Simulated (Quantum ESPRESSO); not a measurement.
# Simulated XPS, UPS and emission spectra of RbNO3, part 8 of 11

What would valence photoemission of RbNO3 look like, and what sets its shape?

Quantum ESPRESSO 7.5; DFT, LDA, plane waves, ultrasoft GBRV pseudopotentials, scalar-relativistic (the session's first sound run).

So far. Step 5 (The base run: bands): The path shows an indirect gap of 2.89 eV (valence top at Γ, conduction bottom at T). The least direct gap is 3.05 eV. Step 6 (With PBEsol: self-consistent run): At this level the gap is 2.98 eV on the k-mesh of the self-consistent run, which can miss the band edges.

## 9. With PBEsol: bands

Level of this step: DFT, PBEsol, plane waves, ultrasoft GBRV pseudopotentials, scalar-relativistic (Quantum ESPRESSO).

The bands are solved at chosen points on the fixed potential.

Input file bands.in:

```
&control
  calculation = 'bands'
  prefix = 'pes'
  outdir = './tmp'
  pseudo_dir = './pp'
  verbosity = 'high'
/
&system
  ibrav = 0
  nat = 5
  ntyp = 3
  ecutwfc = 40.0
  ecutrho = 200.0
  occupations = 'smearing'
  nbnd = 30
  smearing = 'fd'
  degauss = 0.00147
/
&electrons
  conv_thr = 3e-08
  mixing_beta = 0.5
  electron_maxstep = 120
  diago_full_acc = .true.
/
ATOMIC_SPECIES
Rb 85.4678 rb_pbesol_v1.uspp.F.UPF
O 15.9990 o_pbesol_v1.2.uspp.F.UPF
N 14.0070 n_pbesol_v1.2.uspp.F.UPF
CELL_PARAMETERS angstrom
 3.080059955 1.778273444 3.086336419
 -3.080059955 1.778273444 3.086336419
 0.000000000 -3.556546888 3.086336419
ATOMIC_POSITIONS crystal
Rb 0.500000000 0.500000000 0.500000000
O 0.793427000 0.206573000 0.000000000
O 0.206573000 0.000000000 0.793427000
O 0.000000000 0.793427000 0.206573000
N 0.000000000 0.000000000 0.000000000
K_POINTS crystal
87
 0.00000000 0.00000000 0.00000000 1
 0.04166667 0.04166667 0.04166667 1
 0.08333333 0.08333333 0.08333333 1
 0.12500000 0.12500000 0.12500000 1
 0.16666667 0.16666667 0.16666667 1
 0.20833333 0.20833333 0.20833333 1
 ! [... 79 more points ...]
 0.04166667 0.00000000 0.04166667 1
 0.00000000 0.00000000 0.00000000 1
```

Run with:

```bash
$ OMP_NUM_THREADS=1 mpirun -n 4 pw.x -nk 4 -in bands.in > bands.out
```

Output:

```text
[banner, memory and clock lines left out]
Program PWSCF v.7.5 starts

          URL

     Atomic positions and unit cell read from directory:
     ./tmp/pes.save/

     Message from routine setup:
     using ibrav=0 with symmetry is DISCOURAGED, use correct ibrav instead

     G-vector sticks info

     bravais-lattice index     =            0
     lattice parameter (alat)  =       8.8987  a.u.
     unit-cell volume          =     684.4612 (a.u.)^3
     number of atoms/cell      =            5
     number of atomic types    =            3
     number of electrons       =        32.00
     number of Kohn-Sham states=           30
     kinetic-energy cutoff     =      40.0000  Ry
     charge density cutoff     =     200.0000  Ry
     Exchange-correlation= SLA  PW   PSX  PSC
                           (   1   4  10   8   0   0   0)

     celldm(1)=   8.898684  celldm(2)=   0.000000  celldm(3)=   0.000000
     celldm(4)=   0.000000  celldm(5)=   0.000000  celldm(6)=   0.000000

     crystal axes: (cart. coord. in units of alat)
               a(1) = (   0.654082   0.377634   0.655415 )
               a(2) = (  -0.654082   0.377634   0.655415 )
               a(3) = (   0.000000  -0.755269   0.655415 )

     reciprocal axes: (cart. coord. in units 2 pi/alat)
               b(1) = (  0.764430  0.441344  0.508584 )
               b(2) = ( -0.764430  0.441344  0.508584 )
               b(3) = (  0.000000 -0.882688  0.508584 )

     PseudoPot. # 1 for Rb read from file:
     ./pp/rb_pbesol_v1.uspp.F.UPF
     Pseudo is Ultrasoft + core correction, Zval =  9.0
     Generated by new atomic code, or converted to UPF format
     Using radial grid of  881 points,  6 beta functions with:
                l(1) =   0
                l(2) =   0
                l(3) =   1
                l(4) =   1
                l(5) =   2
                l(6) =   2
     Q(r) pseudized with  8 coefficients,  rinner =    1.900   1.900   1.900
                                                       1.900   1.900

     PseudoPot. # 2 for O  read from file:
     ./pp/o_pbesol_v1.2.uspp.F.UPF
     Pseudo is Ultrasoft + core correction, Zval =  6.0
     Generated by new atomic code, or converted to UPF format
     Using radial grid of  737 points,  5 beta functions with:
                l(1) =   0
                l(2) =   0
                l(3) =   1
                l(4) =   1
                l(5) =   2
     Q(r) pseudized with  8 coefficients,  rinner =    0.900   0.900   0.900
                                                       0.900   0.900

     PseudoPot. # 3 for N  read from file:
     ./pp/n_pbesol_v1.2.uspp.F.UPF
     Pseudo is Ultrasoft + core correction, Zval =  5.0
     Generated by new atomic code, or converted to UPF format
     Using radial grid of  729 points,  4 beta functions with:
                l(1) =   0
                l(2) =   0
                l(3) =   1
                l(4) =   1
     Q(r) pseudized with  8 coefficients,  rinner =    0.900   0.900   0.900

     atomic species   valence    mass     pseudopotential
     Rb                9.00    85.46780     Rb( 1.00)
     O                 6.00    15.99900     O ( 1.00)
     N                 5.00    14.00700     N ( 1.00)

      6 Sym. Ops. (no inversion) found

                                    s                        frac. trans.

      isym =  1     identity

 cryst.   s( 1) = (     1          0          0      )
                  (     0          1          0      )
                  (     0          0          1      )

 cart.    s( 1) = (  1.0000000 -0.0000000 -0.0000000 )
                  (  0.0000000  1.0000000 -0.0000000 )
                  (  0.0000000 -0.0000000  1.0000000 )

      isym =  2     180 deg rotation - cart. axis [1,0,0]

 cryst.   s( 2) = (     0         -1          0      )
                  (    -1          0          0      )
                  (     0          0         -1      )

 cart.    s( 2) = (  1.0000000  0.0000000  0.0000000 )
                  (  0.0000000 -1.0000000  0.0000000 )
                  (  0.0000000  0.0000000 -1.0000000 )

      isym =  3     120 deg rotation - cryst. axis [0,0,1]

 cryst.   s( 3) = (     0          1          0      )
                  (     0          0          1      )
                  (     1          0          0      )

 cart.    s( 3) = ( -0.5000000 -0.8660254 -0.0000000 )
                  (  0.8660254 -0.5000000 -0.0000000 )
                  (  0.0000000  0.0000000  1.0000000 )

      isym =  4     120 deg rotation - cryst. axis [0,0,-1]

 cryst.   s( 4) = (     0          0          1      )
                  (     1          0          0      )
                  (     0          1          0      )

 cart.    s( 4) = ( -0.5000000  0.8660254 -0.0000000 )
                  ( -0.8660254 -0.5000000 -0.0000000 )
                  ( -0.0000000  0.0000000  1.0000000 )

      isym =  5     180 deg rotation - cryst. axis [0,1,0]

 cryst.   s( 5) = (    -1          0          0      )
                  (     0          0         -1      )
                  (     0         -1          0      )

 cart.    s( 5) = ( -0.5000000 -0.8660254  0.0000000 )
                  ( -0.8660254  0.5000000  0.0000000 )
                  ( -0.0000000 -0.0000000 -1.0000000 )

      isym =  6     180 deg rotation - cryst. axis [1,1,0]

 cryst.   s( 6) = (     0          0         -1      )
                  (     0         -1          0      )
                  (    -1          0          0      )

 cart.    s( 6) = ( -0.5000000  0.8660254  0.0000000 )
                  (  0.8660254  0.5000000  0.0000000 )
                  (  0.0000000 -0.0000000 -1.0000000 )

   Cartesian axes

     site n.     atom                  positions (alat units)
         1        Rb     tau(   1) = (   0.0000000   0.0000000   0.9831225  )
         2        O      tau(   2) = (   0.3838507   0.3776345   0.6554150  )
         3        O      tau(   3) = (   0.1351157  -0.5212417   0.6554150  )
         4        O      tau(   4) = (  -0.5189664   0.1436072   0.6554150  )
         5        N      tau(   5) = (   0.0000000   0.0000000   0.0000000  )

   Crystallographic axes

     site n.     atom                  positions (cryst. coord.)
         1        Rb     tau(   1) = (  0.5000000  0.5000000  0.5000000  )
         2        O      tau(   2) = (  0.7934270  0.2065730  0.0000000  )
         3        O      tau(   3) = (  0.2065730  0.0000000  0.7934270  )
         4        O      tau(   4) = ( -0.0000000  0.7934270  0.2065730  )
         5        N      tau(   5) = (  0.0000000  0.0000000  0.0000000  )

     number of k points=    87  Fermi-Dirac smearing, width (Ry)=  0.0015
                       cart. coord. in units 2pi/alat
[...]
End of band structure calculation

          k = 0.0000 0.0000 0.0000 (  2915 PWs)   bands (ev):

   -24.0920 -23.6067 -18.5912 -18.5912  -8.3021  -7.7543  -7.7543  -7.7452
    -6.2593  -5.8642  -5.8642  -0.7834  -0.7834  -0.6687  -0.6687   1.1067
     4.9333   5.6154   8.5363   8.5363  10.5442  11.0270  11.3369  11.3369
    11.8213  13.7885  13.7885  14.2114  14.8007  14.8007

          k =-0.0000-0.0000 0.0636 (  2909 PWs)   bands (ev):

   -24.0912 -23.6070 -18.5956 -18.5877  -8.3128  -7.7734  -7.7416  -7.7318
    -6.2632  -5.8812  -5.8421  -0.8084  -0.7641  -0.7310  -0.5919   1.1037
     4.8948   5.6841   8.5077   8.5967  10.5117  10.7900  11.3136  11.3299
    12.0750  13.6834  13.9073  14.3185  14.7373  14.8339

          k =-0.0000-0.0000 0.1271 (  2906 PWs)   bands (ev):

   -24.0890 -23.6078 -18.6004 -18.5851  -8.3417  -7.7975  -7.7368  -7.6950
    -6.2745  -5.8916  -5.8169  -0.8328  -0.8007  -0.7259  -0.5103   1.0948
     4.8056   5.8633   8.5117   8.6887  10.2238  10.6273  11.2679  11.2875
    12.4717  13.6031  14.0135  14.6374  14.6571  14.8355

          k = 0.0000 0.0000 0.1907 (  2903 PWs)   bands (ev):

   -24.0856 -23.6091 -18.6053 -18.5837  -8.3819  -7.8244  -7.7404  -7.6421
    -6.2927  -5.8946  -5.7905  -0.8555  -0.8432  -0.7011  -0.4291   1.0810
     4.6991   6.1180   8.5484   8.8124   9.8026  10.6149  11.2077  11.2093
    12.8201  13.5475  14.0643  14.5759  14.8278  15.1277

          k = 0.0000 0.0000 0.2543 (  2886 PWs)   bands (ev):

   -24.0811 -23.6108 -18.6100 -18.5836  -8.4270  -7.8523  -7.7521  -7.5800
    -6.3166  -5.8902  -5.7650  -0.8754  -0.8722  -0.6749  -0.3531   1.0633
     4.5901   6.4306   8.6175   8.9684   9.4243  10.6178  11.0930  11.1480
    13.1164  13.5067  14.0175  14.5072  14.8443  15.6372

          k =-0.0000 0.0000 0.3179 (  2919 PWs)   bands (ev):

   -24.0760 -23.6128 -18.6143 -18.5847  -8.4724  -7.8794  -7.7709  -7.5144
[...]
13.3848  13.4617  13.8697  14.4603  14.8872  15.4346

          k = 0.0000 0.0000 0.3814 (  2910 PWs)   bands (ev):

[...]
13.3854  13.6365  13.6469  14.4440  14.6810  14.9343

          k = 0.0000 0.0000 0.4450 (  2922 PWs)   bands (ev):

[...]
13.2506  13.3713  13.8568  13.9607  14.4668  14.9695

          k =-0.0000 0.0000 0.5086 (  2943 PWs)   bands (ev):

[...]
13.0464  13.0570  13.3150  14.0306  14.5311  14.9888

          k = 0.0000 0.0000 0.5722 (  2940 PWs)   bands (ev):

[...]
12.7165  12.7855  12.7967  14.0822  14.6280  14.9931

          k = 0.0000 0.0000 0.6357 (  2949 PWs)   bands (ev):

[...]
12.3699  12.4247  12.4962  13.9993  14.7389  14.9842

          k = 0.0000 0.0000 0.6993 (  2949 PWs)   bands (ev):

[...]
12.0760  12.2097  12.2167  13.8706  14.8406  14.9604

          k = 0.0000 0.0000 0.7629 (  2964 PWs)   bands (ev):

[...]
12.0186  12.0186  12.1412  13.8121  14.9151  14.9151

          k = 0.0143 0.0000 0.7629 (  2968 PWs)   bands (ev):

[...]
12.0166  12.0206  12.1546  13.8152  14.9104  14.9130

          k = 0.0285 0.0000 0.7629 (  2962 PWs)   bands (ev):

[...]
12.0124  12.0267  12.1915  13.8246  14.8966  14.9065

          k = 0.0428 0.0000 0.7629 (  2962 PWs)   bands (ev):

[...]
12.0077  12.0370  12.2457  13.8401  14.8749  14.8960

          k = 0.0571 0.0000 0.7629 (  2962 PWs)   bands (ev):

[...]
k = 0.0714 0.0000 0.7629 (  2964 PWs)   bands (ev):

[...]
k = 0.0856 0.0000 0.7629 (  2960 PWs)   bands (ev):

[...]
k = 0.0999 0.0000 0.7629 (  2958 PWs)   bands (ev):

[...]
k = 0.1142-0.0000 0.7629 (  2960 PWs)   bands (ev):

[...]
k = 0.6788-0.2930 0.2543 (  2944 PWs)   bands (ev):

[...]
k = 0.6541-0.2502 0.2543 (  2938 PWs)   bands (ev):

[...]
k = 0.6294-0.2074 0.2543 (  2938 PWs)   bands (ev):

[...]
k = 0.6047-0.1646 0.2543 (  2936 PWs)   bands (ev):

[...]
k = 0.5799-0.1218 0.2543 (  2926 PWs)   bands (ev):

[...]
k = 0.5552-0.0790 0.2543 (  2928 PWs)   bands (ev):

[...]
k = 0.5305-0.0362 0.2543 (  2932 PWs)   bands (ev):

[...]
k = 0.0637 0.0368 0.0424 (  2912 PWs)   bands (ev):

[...]
k = 0.0319 0.0184 0.0212 (  2909 PWs)   bands (ev):

[...]
k = 0.0000 0.0000 0.0000 (  2915 PWs)   bands (ev):

[...]
k = 0.0566-0.0000-0.0000 (  2907 PWs)   bands (ev):

[...]
k = 0.1131 0.0000 0.0000 (  2909 PWs)   bands (ev):

[...]
k = 0.1697-0.0000 0.0000 (  2917 PWs)   bands (ev):

[...]
k = 0.2263 0.0000-0.0000 (  2912 PWs)   bands (ev):

[...]
k = 0.2828 0.0000 0.0000 (  2920 PWs)   bands (ev):

[...]
k = 0.3394-0.0000 0.0000 (  2920 PWs)   bands (ev):

[...]
k = 0.3960 0.0000 0.0000 (  2920 PWs)   bands (ev):

[...]
k = 0.4525 0.0000 0.0000 (  2926 PWs)   bands (ev):

[...]
k = 0.5091-0.0000-0.0000 (  2936 PWs)   bands (ev):

[...]
k = 0.5657-0.0000 0.0000 (  2932 PWs)   bands (ev):

[...]
k = 0.6222 0.0000-0.0000 (  2932 PWs)   bands (ev):

[...]
k = 0.6788-0.0000 0.0000 (  2924 PWs)   bands (ev):

[...]
k = 0.4250-0.1465 0.5086 (  2924 PWs)   bands (ev):

[...]
k = 0.4215-0.1527 0.5086 (  2918 PWs)   bands (ev):

[...]
k = 0.4179-0.1589 0.5086 (  2918 PWs)   bands (ev):

[...]
k = 0.4143-0.1651 0.5086 (  2922 PWs)   bands (ev):

[...]
k = 0.2548-0.1471 0.3391 (  2924 PWs)   bands (ev):

[...]
k = 0.2230-0.1287 0.2967 (  2921 PWs)   bands (ev):

[...]
12.1540  13.1039  13.9848  14.1542  14.6050  15.6984

          k = 0.1911-0.1103 0.2543 (  2933 PWs)   bands (ev):

[...]
12.2263  13.3322  13.9390  14.1843  14.5963  15.7689

          k = 0.1593-0.0919 0.2119 (  2930 PWs)   bands (ev):

[...]
12.3058  13.5226  13.7513  14.2745  14.6108  15.7030

          k = 0.1274-0.0736 0.1695 (  2917 PWs)   bands (ev):

[...]
12.3759  13.5275  13.6671  14.3830  14.6455  15.5348

          k = 0.0956-0.0552 0.1271 (  2910 PWs)   bands (ev):

[...]
12.3710  13.3820  13.7529  14.5106  14.6832  15.2402

          k = 0.0637-0.0368 0.0848 (  2914 PWs)   bands (ev):

[...]
-6.2706  -5.8835  -5.8336  -0.8222  -0.7779  -0.7304  -0.5625   1.0957
     4.8641   5.7887   8.4934   8.6205  10.4749  10.6993  11.2785  11.3644
    12.2129  13.4189  13.7941  14.6354  14.6746  14.9182

          k = 0.0319-0.0184 0.0424 (  2909 PWs)   bands (ev):

   -24.0912 -23.6072 -18.5941 -18.5888  -8.3174  -7.7617  -7.7484  -7.7291
    -6.2622  -5.8758  -5.8498  -0.8016  -0.7706  -0.7118  -0.6174   1.1037
     4.9132   5.6617   8.5115   8.5719  10.5403  10.8943  11.3193  11.3438
    11.9651  13.6084  13.8068  14.4172  14.7444  14.8212

          k = 0.0000 0.0000 0.0000 (  2915 PWs)   bands (ev):

   -24.0920 -23.6067 -18.5912 -18.5912  -8.3021  -7.7543  -7.7543  -7.7452
    -6.2593  -5.8642  -5.8642  -0.7834  -0.7834  -0.6687  -0.6687   1.1067
     4.9333   5.6154   8.5363   8.5363  10.5442  11.0270  11.3369  11.3369
    11.8213  13.7885  13.7885  14.2114  14.8007  14.8007

     XML data file, pseudopotentials, collected wavefunctions

                                        0.00s GPU  (     767 calls)
```

Run time: 23 s. Hardware: 4 MPI ranks of Arm Neoverse V1, shared host.

This step gave:

```yaml
gap_on_the_path: 2.976 eV
least_direct_gap_on_the_path: 3.132 eV
```

Electronic bands along the path, in eV, zero at the valence-band maximum; v1 is the highest filled band, c1 the lowest empty one:

| point | v4 | v3 | v2 | v1 | c1 | c2 |
| --- | --- | --- | --- | --- | --- | --- |
| Γ | -1.89 | -1.77 | -1.77 | 0.00 | 3.83 | 4.51 |
| halfway | -2.00 | -1.72 | -1.34 | -0.08 | 3.28 | 6.08 |
| T | -2.00 | -1.41 | -1.41 | -0.16 | 2.98 | 7.57 |
| halfway | -1.99 | -1.43 | -1.41 | -0.14 | 3.01 | 7.56 |
| H2 | -1.97 | -1.50 | -1.41 | -0.11 | 3.11 | 7.51 |
| jump to H0 | -1.97 | -1.50 | -1.41 | -0.11 | 3.11 | 7.51 |
| halfway | -1.91 | -1.75 | -1.44 | -0.04 | 3.49 | 6.96 |
| L | -1.93 | -1.82 | -1.46 | -0.12 | 3.55 | 6.62 |
| halfway | -1.91 | -1.82 | -1.58 | -0.06 | 3.67 | 5.22 |
| Γ | -1.89 | -1.77 | -1.77 | 0.00 | 3.83 | 4.51 |
| halfway | -1.90 | -1.76 | -1.58 | -0.07 | 3.64 | 5.59 |
| S0 | -1.93 | -1.79 | -1.37 | -0.01 | 3.45 | 6.53 |
| jump to S2 | -1.93 | -1.79 | -1.37 | -0.01 | 3.45 | 6.53 |
| halfway | -1.93 | -1.80 | -1.36 | -0.01 | 3.44 | 6.54 |
| F | -1.93 | -1.80 | -1.36 | -0.01 | 3.44 | 6.54 |
| halfway | -1.96 | -1.80 | -1.47 | -0.04 | 3.54 | 5.68 |
| Γ | -1.89 | -1.77 | -1.77 | 0.00 | 3.83 | 4.51 |

The electronic bands as a text plot (rows in eV, shown from -8.0 to 4.5 only; labels by their first letter):

```
    4.2 |+                               +
    3.7 |+++++              +++++++++++++++++++++++      ++++++++
    3.2 |     ++++++++++++++                       ++++++
    2.7 |
    2.2 |
    1.6 |
    1.1 |
    0.6 |
    0.1 |********************************************************
   -0.4 |
   -1.0 |
   -1.5 | *******************************   *********************
   -2.0 |********************************************************
   -2.5 |
   -3.0 |
   -3.6 |
   -4.1 |
   -4.6 |
   -5.1 |
   -5.7 |
   -6.2 |
   -6.7 | *******************************  **********************
   -7.2 |*******          ***************************************
   -7.7 |      ************
         Γ           T H|H       L       Γ         S|SF         Γ
```

The two runs compared:

| quantity | this run | base run | difference |
| --- | --- | --- | --- |
| gap on the path (eV) | 2.9756 | 2.887 | 0.0886 |
| least direct gap on the path (eV) | 3.1319 | 3.05 | 0.0819 |

The two runs differ clearly in the gap on the path: 2.98 eV against 2.89 eV.

At this level the gap is 2.98 eV on the path.

## 10. Another try: self-consistent run

In this try the input is made faulty on purpose, to show what that does.

This step: DFT, LDA, plane waves, ultrasoft GBRV pseudopotentials, scalar-relativistic; changed: ecutrho = 40.0 (Quantum ESPRESSO 7.5).

Input file scf.in:

```
&control
  calculation = 'scf'
  prefix = 'pes'
  outdir = './tmp'
  pseudo_dir = './pp'
  tprnfor = .true.
  tstress = .true.
/
&system
  ibrav = 0
  nat = 5
  ntyp = 3
  ecutwfc = 40.0
  ecutrho = 40.0
  occupations = 'smearing'
  nbnd = 30
  smearing = 'fd'
  degauss = 0.00147
/
&electrons
  conv_thr = 3e-08
  mixing_beta = 0.5
  electron_maxstep = 80
/
ATOMIC_SPECIES
Rb 85.4678 rb_lda_v1.uspp.F.UPF
O 15.9990 o_lda_v1.2.uspp.F.UPF
N 14.0070 n_lda_v1.2.uspp.F.UPF
CELL_PARAMETERS angstrom
 3.080059955 1.778273444 3.086336419
 -3.080059955 1.778273444 3.086336419
 0.000000000 -3.556546888 3.086336419
ATOMIC_POSITIONS crystal
Rb 0.500000000 0.500000000 0.500000000
O 0.793427000 0.206573000 0.000000000
O 0.206573000 0.000000000 0.793427000
O 0.000000000 0.793427000 0.206573000
N 0.000000000 0.000000000 0.000000000
K_POINTS automatic
6 6 6 0 0 0
```

Run with:

```bash
$ OMP_NUM_THREADS=1 mpirun -n 4 pw.x -nk 4 -in scf.in > scf.out
```

Output:

```text
[banner, memory and clock lines left out]
Program PWSCF v.7.5 starts

          URL

 %%%%%%%%%%%%%%%%%%%%%%%%%%%%%%%%%%%%%%%%%%%%%%%%%%%%%%%%%%%%%%%%%%%%%%%%%%%%%%
     Error in routine set_cutoff (1):
     ecutrho <= ecutwfc?!?
 %%%%%%%%%%%%%%%%%%%%%%%%%%%%%%%%%%%%%%%%%%%%%%%%%%%%%%%%%%%%%%%%%%%%%%%%%%%%%%

     stopping ...
MPI_ABORT was invoked on rank 0 in communicator MPI_COMM_WORLD
  Errorcode: 1

NOTE: invoking MPI_ABORT causes Open MPI to kill all MPI processes.
You may or may not see output from other processes, depending on
exactly when Open MPI kills them.

"abort". This may have caused other processes in the application to be
terminated by signals sent by prterun (as reported here).
```

Run time: 0.64 s. Hardware: 4 MPI ranks.

The input was rejected at the start.

The program's message: “Error in routine set_cutoff (1): ecutrho <= ecutwfc?!?”

The change that led to it: ecutrho = 40.0.

[end of part 8 of 11]

[Logs are printed without paths, hosts, clocks, repeated set-up lines and the standing remarks that a program may print on its own settings, such as how far it seeks lower states.]

[Hosts, paths, dates, database ids (printed as entryN), source tags and the programs' standing remarks are cut or masked in the printed files.]

[Maps of the electrostatic potential energy from the unnamed code leave out the sawtooth potential of an applied field or a dipole correction, so their vacuum need not be flat; work functions include it.]

[Peak lists hold at most the 14 tallest peaks of each spectrum; further lines can be left out.]
